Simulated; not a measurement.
# ZnS (F-43m): V_Zn-H, q = 0, part 2 of 2

Aim: the structure, spin and electronic states of V_Zn-H in ZnS (F-43m) with charge 0. The model is a cell of 54 host atoms with 1 Zn taken out and 1 H put in.

Plane-wave PAW DFT, r2SCAN; relaxation and single points of a defect supercell.

So far. Step 2 (Relaxation, r2SCAN): Neighbours of the added atoms: H54: S22 1.36, S28 2.77, S40 2.92 Å.

## (3) Single point on the relaxed structure

Level of this step: plane-wave PAW DFT, r2SCAN; single point of a neutral defect supercell on the structure relaxed with r2SCAN; PAW set soft_1.

Defect states can disperse in a cell of this size, so the energy is taken again at a 2×2×2 shifted mesh, on the relaxed structure. This run also reports how far each state near the gap is spread, and the spin density at the nuclei.

The sampling is now a 2×2×2 shifted mesh.

Input file q0_M1.point/input.yaml:

```yaml
crystal:
  checkpoint: "../q0_M1.relax.run"
  host: checkpoint
basis:
  ecutwfc: 500
  xc_grid: 2
hamiltonian:
  xc: r2scan
  pseudopotentials: { kind: paw, paw: { folder: soft_1 } }
kpoints:
  mp_grid: { grid: [2, 2, 2], shift: [0.5, 0.5, 0.5] }
magnetization:
  spin_polarized: true
  initial_magnetization: 1
  spin_locking: { lock_magnetization: hard }
scf:
  occupations: { method: fermi_dirac, width: 0.01 }
  max_iter: 100
output:
  forces: true
  eigenvalues: true
  charged_corrections:
    epsilon: 6.09
    static_epsilon: 9.21
    defect_position: [0.666667, 0.333333, 0.666667]
  eigenstates: { localisation: true }
  populations: true
  efg: {}
checkpoint:
  read: "../q0_M1.relax.run"
  write: "../q0_M1.point.run"
  compress: false
  write_wavefunctions: false
  write_every: 100000
```

The run is started by

```console
$ dft run input.yaml --threads 4 --pin off --max-ram 15073MiB --backend cpu --events-out ev --progress --plain --runs-dir out
```

Numbers of over 12 decimals in the logs are rounded to 6 here.

Log:

```text
[...]
crystal.checkpoint: the structure is that of <dir>, a `relax` run, at its step 7: its result, under r2scan at a charge of 0 e; 54 atoms read, 0 with a starting moment; crystal.structure_sha256 for this input is
[...]
Crystal: 54 atoms, lattice volume = 1057.178 Å³
Basis set: ecut = 500 eV, 26813 PW (Γ), exchange–correlation on 180×180×180 points (8 copies of the dense FFT grid, shifted against one another)
Bands: 292, of which v1, the nominal top of the filled ones, is band 238 counted from 1 (237 counted from 0)
Symmetry: 1 space group operations
[...]
k-points: 4 of 8 (time reversal used)
[...]
Stability of the state it starts from, as read at its close in the collinear treatment: not read, because the mixer in use, unlike msr1, does not test its closes by its own steps (another_mixer); its run was given moments
Starting moments: Σ|m| = 1 μB on 54 of 54 sites; this step starts from the density that it was given
[...]
SCF iter  19: F=-110990.212720 eV  HF=-110990.212720 eV  |F-HF|=1.03e-8  |Δ(HF+E_count)|=   1.09e-8  Δρ=3.31e-7 (↑3.03e-7 ↓3.31e-7)  dr2=3.85e-9  dr2_τ=2.78e-11  dr2_m=2.26e-10  M=1.000 μB ∫|m|=1.140 μB  ethr=4.25e-12  ⟨swp⟩=3.0  Hψ=5977  notcnv=0
SCF 1 converged in 19 iterations: F = -110990.212720 eV  dr2 = 3.85e-9
[...]
this state was not tested for a lower state beside it, because the mixer in use, unlike msr1, does not test its closes by its own steps (another_mixer; see scf.mixing.algorithm and scf.lower_state_search)
SCF converged after 19 iterations
Magnetization: 1.0000 μB (238.0000 up, 237.0000 down)
Absolute magnetization: 1.1450 μB (∫|ρ↑−ρ↓|, with the PAW one-centre terms)
[...]
Per-site moments (μB) at R_I (Å): [(0.00101146, 0.959230), (0.051134, 0.960094), (0.000613828, 0.958881), [... 51 left out ...]
Free energy (F): -110990.212720 eV
[...]
Internal energy: -110990.209208 eV  (E = F + TS)
E sigma→0 (E₀):  -110990.210964 eV
Entropy (-TS):   -0.003512 eV (-0.065 meV/atom)
Fermi energy:    5.382839 (↑ 6.953184, ↓ 5.382839) eV
[...]
--- Forces (eV/Å), atoms counted from 1 ---
  atom   1  Zn     0.02231430     0.00843332     0.02219553
  atom   2  S     -0.01716995    -0.02860131    -0.02094818
  [... 6 atoms left out ...]
  atom   9  Zn     0.00950366     0.09253815     0.02177779
  [... 1 atom left out ...]
  atom  11  Zn     0.01345564     0.01559672     0.00173122
  [... 10 atoms left out ...]
  atom  22  S     -0.01166065    -0.01508197    -0.00681481
  [... 1 atom left out ...]
  atom  24  S     -0.01882345    -0.09372256     0.07836132
  [... 3 atoms left out ...]
  atom  28  S      0.00473407     0.00454277     0.02327462
  [... 6 atoms left out ...]
  atom  35  Zn     0.07832412     0.03301257    -0.10928687
  [... 4 atoms left out ...]
  atom  40  S      0.07747539    -0.09991407    -0.00803042
  [... 9 atoms left out ...]
  atom  50  Zn    -0.09269724     0.03411567     0.07184476
  [... 1 atom left out ...]
  atom  52  Zn     0.06747123     0.09745777     0.06633970
  [... 1 atom left out ...]
  atom  54  H     -0.01982590     0.02691549    -0.02561466
  max |Σ_I F_I| component: 1.59e-3 eV/Å
--- PAW observables at the nuclei: V_zz in 10²¹ V/m², potentials from the cell's mean, atoms counted from 1 ---
  [... 16 lines on atoms farther from the defect left out ...]
  atom   9  Zn V_zz =    -1.712905   η = 0.7111   by run symmetry: allowed
            electrostatic potential = -3942.174242 V   contact ρ = 169878.929119 e/Å³   contact ρ_s (e/Å³): all electrons -0.293963, valence -0.289625
  [... 2 lines on atoms farther from the defect left out ...]
  atom  11  Zn V_zz =    -2.508627   η = 0.2908   by run symmetry: allowed
[...]
atom  22  S  V_zz =   +11.093679   η = 0.0031   by run symmetry: allowed
[...]
atom  24  S  V_zz =    -2.295733   η = 0.2032   by run symmetry: allowed
[...]
atom  28  S  V_zz =    -3.025520   η = 0.1216   by run symmetry: allowed
[...]
atom  35  Zn V_zz =    -2.489212   η = 0.1894   by run symmetry: allowed
[...]
atom  40  S  V_zz =    -2.530923   η = 0.2543   by run symmetry: allowed
[...]
atom  50  Zn V_zz =    -2.391368   η = 0.1240   by run symmetry: allowed
[...]
atom  52  Zn V_zz =    -3.129240   η = 0.2049   by run symmetry: allowed
[...]
atom  54  H  V_zz =    +1.914226   η = 0.0028   by run symmetry: allowed
[...]
--- Band table (eV; the first three rows and the last of 8) ---
[...]
[... further k-points left out ...]
--- Löwdin populations: 54 sites ---
  site symbol       q [e]    m [muB]
     0     Zn     10.6756     0.0001
     1      S      7.0959     0.0768
  [... 6 atoms left out ...]
     8     Zn     10.6737     0.0008
  [... 1 atom left out ...]
    10     Zn     10.6740     0.0003
  [... 10 atoms left out ...]
    21      S      6.6437     0.0120
  [... 1 atom left out ...]
    23      S      7.0143     0.2221
  [... 3 atoms left out ...]
    27      S      7.0372     0.1375
  [... 6 atoms left out ...]
    34     Zn     10.6770     0.0007
  [... 4 atoms left out ...]
    39      S      7.0215     0.2050
  [... 9 atoms left out ...]
    49     Zn     10.6772     0.0008
  [... 1 atom left out ...]
    51     Zn     10.6778     0.0002
  [... 1 atom left out ...]
    53      H      0.8377    -0.0016
  spilling = 0.010568 (of n_electrons = 475.000000)
```

Run time: 8.6 min. Hardware: 4 threads of Arm Neoverse V2, shared host; peak memory 8 GiB.

Reading the cycles: dr2 is the Hartree energy of the density residual (eV), the measure of convergence; HF is the Harris–Foulkes estimate of the energy, which meets the free energy F at convergence.

Under r2SCAN at a 2×2×2 shifted mesh the largest force component on this structure is 0.11 eV/Å, so it isn't at rest in these settings.

States next to the filling edge at the first k-point, on the run's own zero (eigenstates.tsv). The participation number counts the atoms that a state is spread over, of 54; bands count from 0.

| spin | band | energy (eV) | occupation | participation | largest share on | share |
| --- | --- | --- | --- | --- | --- | --- |
| down | 230 | 4.749 | 1.00 | 31.7 | S24 | 0.06 |
| down | 231 | 4.814 | 1.00 | 37.0 | S53 | 0.06 |
| down | 232 | 4.821 | 1.00 | 38.1 | S12 | 0.05 |
| down | 233 | 4.822 | 1.00 | 37.7 | S44 | 0.05 |
| down | 234 | 5.083 | 1.00 | 26.6 | S28 | 0.12 |
| down | 235 | 5.104 | 1.00 | 27.1 | S24 | 0.09 |
| down | 236 | 5.473 | 0.00 | 14.2 | S28 | 0.20 |
| down | 237 | 5.529 | 0.00 | 10.4 | S24 | 0.21 |
| down | 238 | 8.571 | 0.00 | 51.3 | Zn19 | 0.03 |
| down | 239 | 9.213 | 0.00 | 42.2 | S22 | 0.05 |
| down | 240 | 9.466 | 0.00 | 37.4 | Zn21 | 0.06 |
| up | 232 | 4.764 | 1.00 | 30.4 | S40 | 0.07 |
| up | 233 | 4.802 | 1.00 | 42.1 | S47 | 0.04 |
| up | 234 | 4.969 | 1.00 | 21.4 | S24 | 0.16 |
| up | 235 | 4.974 | 1.00 | 21.2 | S40 | 0.13 |
| up | 236 | 5.338 | 1.00 | 28.7 | S24 | 0.10 |
| up | 237 | 5.342 | 1.00 | 27.8 | S40 | 0.11 |
| up | 238 | 8.559 | 0.00 | 51.4 | Zn19 | 0.03 |
| up | 239 | 9.213 | 0.00 | 42.1 | S22 | 0.05 |
| up | 240 | 9.459 | 0.00 | 37.5 | Zn21 | 0.06 |
| up | 241 | 9.609 | 0.00 | 47.0 | Zn33 | 0.04 |
| up | 242 | 9.622 | 0.00 | 46.7 | Zn29 | 0.04 |

Valence electrons by atom (Löwdin), nearest atoms first, with the excess over far atoms of the same element, which can also hold differences between inequivalent host sites (the log counts sites from 0):

| atom | distance from the centre (Å) | electrons | excess |
| --- | --- | --- | --- |
| H54 | 1.11 | 0.838 | - |
| S28 | 2.24 | 7.037 | -0.085 |
| S40 | 2.33 | 7.021 | -0.100 |
| S24 | 2.35 | 7.014 | -0.107 |
| S22 | 2.46 | 6.644 | -0.478 |
| Zn52 | 3.73 | 10.678 | 0.003 |
| Zn50 | 3.75 | 10.677 | 0.002 |
| Zn11 | 3.76 | 10.674 | -0.001 |

The largest moments in the atoms' spheres: S24 0.13, S40 0.12, S28 0.08, S2 0.05, S32 0.04, S16 0.04 μB.

Isotropic hyperfine couplings from the contact spin densities (Fermi contact term with core polarisation, no dipolar part), the largest:

| atom | isotope | distance from the centre (Å) | contact spin density (e/Å³) | A (MHz) |
| --- | --- | --- | --- | --- |
| S24 | 33S | 2.35 | 0.451 | 22.9 |
| S40 | 33S | 2.33 | 0.420 | 21.4 |
| S28 | 33S | 2.24 | 0.309 | 15.7 |
| Zn25 | 67Zn | 3.78 | -0.305 | -12.7 |
| Zn9 | 67Zn | 3.76 | -0.294 | -12.2 |
| Zn37 | 67Zn | 3.79 | -0.275 | -11.4 |
| Zn5 | 67Zn | 3.78 | -0.256 | -10.7 |
| Zn43 | 67Zn | 3.77 | -0.222 | -9.2 |
| Zn50 | 67Zn | 3.75 | -0.221 | -9.2 |
| Zn35 | 67Zn | 3.76 | -0.213 | -8.9 |

From the caveats of place-levels on the r2SCAN run of this state at a 2×2×2 shifted mesh, each cut to its opening words:

- charge 0 (1 μB): its alignment with the host at atomic sites is doubtful: the mean over the far sites moves by -0.0604 eV from their farther parts to their nearer, more than [...]
- charge 0 (1 μB): flagged: stability check not made

## (4) Results

```json
{"charge": "0", "total moment": "1.00 μB, locked in the input", "energy gained in the first finished relaxation of this state as set up": "0.97 eV, from the start as set up", "largest displacement from the places given at the start": "0.28 Å", "atoms nearest to the centre": "H 1.11, S 2.24, S 2.33, S 2.35, S 2.46, Zn 3.73, Zn 3.75, Zn 3.76, Zn 3.76, Zn 3.76, Zn 3.77, Zn 3.78, Zn 3.78 Å", "states at the filling edge": "filled in part", "largest moment in an atom's sphere": "0.13 μB on S24; 1 other comes within a tenth of that"}
```

At charge 0 the cell relaxes by 0.97 eV from its start (a figure that depends in part on that start) in its first finished relaxation; after the last one (r2SCAN) atoms stand up to 0.28 Å from the places given at the start. place-levels (r2SCAN) holds charge 0 at 1 μB, and puts (+1/0) at 0.00 eV (with band filling) and (0/−1) at 0.28 eV above the valence top, with a gap of 2.70 eV. The energy fell by 0.967 eV from the randomly displaced start; against the sites as typed, H54 ends farthest off, by 0.28 Å, once the mean shift is taken out. Under r2SCAN at a 2×2×2 shifted mesh, some levels at the filling edge are filled in part, under a smearing of 0.01 eV. Under r2SCAN the spin or a carrier reads as spread out; as far as it is, those hyperfine couplings shrink as the cell grows and aren't those of a centre alone. Keep in mind: r2SCAN makes the gap too small and tends to spread out bound carriers; force components of up to 0.11 eV/Å remain in a run at the final settings.

[Logs are printed without paths, hosts, clocks, repeated set-up lines and the standing remarks that a program may print on its own settings, such as how far it seeks lower states.]

[Hosts, paths, dates, database ids (printed as entryN), source tags and the programs' standing remarks are cut or masked in the printed files.]

[A defect's name tells the site on which it was built; relaxed atoms can leave that site.]

[For some hosts the program warned that the k-mesh of the response run may be too coarse for force constants and the static dielectric constant; such warnings are not shown here.]
